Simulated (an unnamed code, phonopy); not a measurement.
# Ta: B_T against temperature, fitted and tested on a withheld row

System: Ta, 1 Ta in the cell, space group Im-3m. Cell as run: a = 2.842, b = 2.842, c = 2.842 Å, angles 109.5, 109.5, 109.5°, 1 atoms. From the study “Grüneisen parameters and expansion of Ta (Im-3m)”.

Method: DFT PBEsol, scalar-relativistic, plane waves, PAW; PAW set soft_1 (unnamed code). Settings shared by all rows: cutoff 420 eV.

Phonopy-qha, vinet fit of F(V) at each temperature; no electronic free energy.

The table, with one value held back:

```
temperature (K)  B_T (GPa)
            100     206.73
            150     205.70
            200     204.62
            250     203.53
            300     202.41
            350     201.28
            400     200.13
            450     198.96
            500     197.78
            550     196.58
            600     195.36
            650          ?
            700     192.88
            750     191.61
            800     190.32
            850     189.02
            900     187.70
            950     186.37
           1000     185.01
           1050     183.64
           1100     182.25
           1150     180.84
           1200     179.41
           1250     177.96
```

Fit the rows given and predict the B_T at temperature = 650 K.

**Law.** Once most modes are excited, both the growth of the volume and the vibrations' own part of the curvature go almost in proportion to T, so B_T is close to a straight line. Only rows from 300 K up are used. In symbols, B_T = c0 + c1 τ, τ = T/100 K, with B_T in GPa.

**Fit.** Least squares on 19 rows: the means are 7.81579 for τ and 190.501 for the value; the sums about the means are Sxx = 164.605 and Sxy = -423.098. So c1 = Sxy/Sxx = -2.5704 and c0 = 190.501 − c1 × 7.81579 = 210.59.

```
temperature (K)     τ  computed      fit  computed − fit
            300     3    202.41  202.879          -0.469
            350   3.5    201.28  201.594          -0.314
            400     4    200.13  200.308          -0.178
            450   4.5    198.96  199.023          -0.063
            500     5    197.78  197.738           0.042
            550   5.5    196.58  196.453           0.127
            600     6    195.36  195.168           0.192
            700     7    192.88  192.597           0.283
            750   7.5    191.61  191.312           0.298
            800     8    190.32  190.027           0.293
            850   8.5    189.02  188.742           0.278
            900     9    187.70  187.456           0.244
            950   9.5    186.37  186.171           0.199
           1000    10    185.01  184.886           0.124
           1050  10.5    183.64  183.601           0.039
           1100    11    182.25  182.316          -0.066
           1150  11.5    180.84  181.030          -0.190
           1200    12    179.41  179.745          -0.335
           1250  12.5    177.96  178.460          -0.500
```

The modulus falls by 2.57 GPa for each 100 K, 1.3 % of its value at 300 K.

**Prediction.** At temperature = 650 K, τ = 6.5, so the law predicts 193.882 GPa. The computed value is 194.13 GPa, 0.248 above the prediction (0.1 % of it). The row lies between fitted rows, so this is an interpolation. The miss is about equal to the rms residual of the fit, 0.258.

Wall times in the study that this comes from, which may hold more runs than are used here (unnamed code, PBEsol, Ta, 1 atom, cutoff 420 eV), all on 8 threads of Arm Neoverse V1, shared host:

| run | k-mesh | q-mesh | runs | wall time |
| --- | --- | --- | --- | --- |
| SCF | 8×8×8 | – | 1 | 0.3 s |
| cell relaxation | 18×18×18 | – | 1 | 2.1 s |
| cell relaxation | 20×20×20 | – | 1 | 2.1 s |
| DFPT phonons | 20×20×20 | 4×4×4 | 6 | 70 to 73 s each |
| SCF | 20×20×20 | – | 5 | 0.65 to 0.7 s each |

[Logs are printed without paths, hosts, clocks, repeated set-up lines and the standing remarks that a program may print on its own settings, such as how far it seeks lower states.]

[Hosts, paths, dates, database ids (printed as entryN), source tags and the programs' standing remarks are cut or masked in the printed files.]

[A step with changed settings may run another functional than the one named; its input shows which.]

[Pressures of single members of a volume series are the stress at the run's cutoff; with an incomplete basis they can lie off −dE/dV of the same runs, and they are not shown converged.]
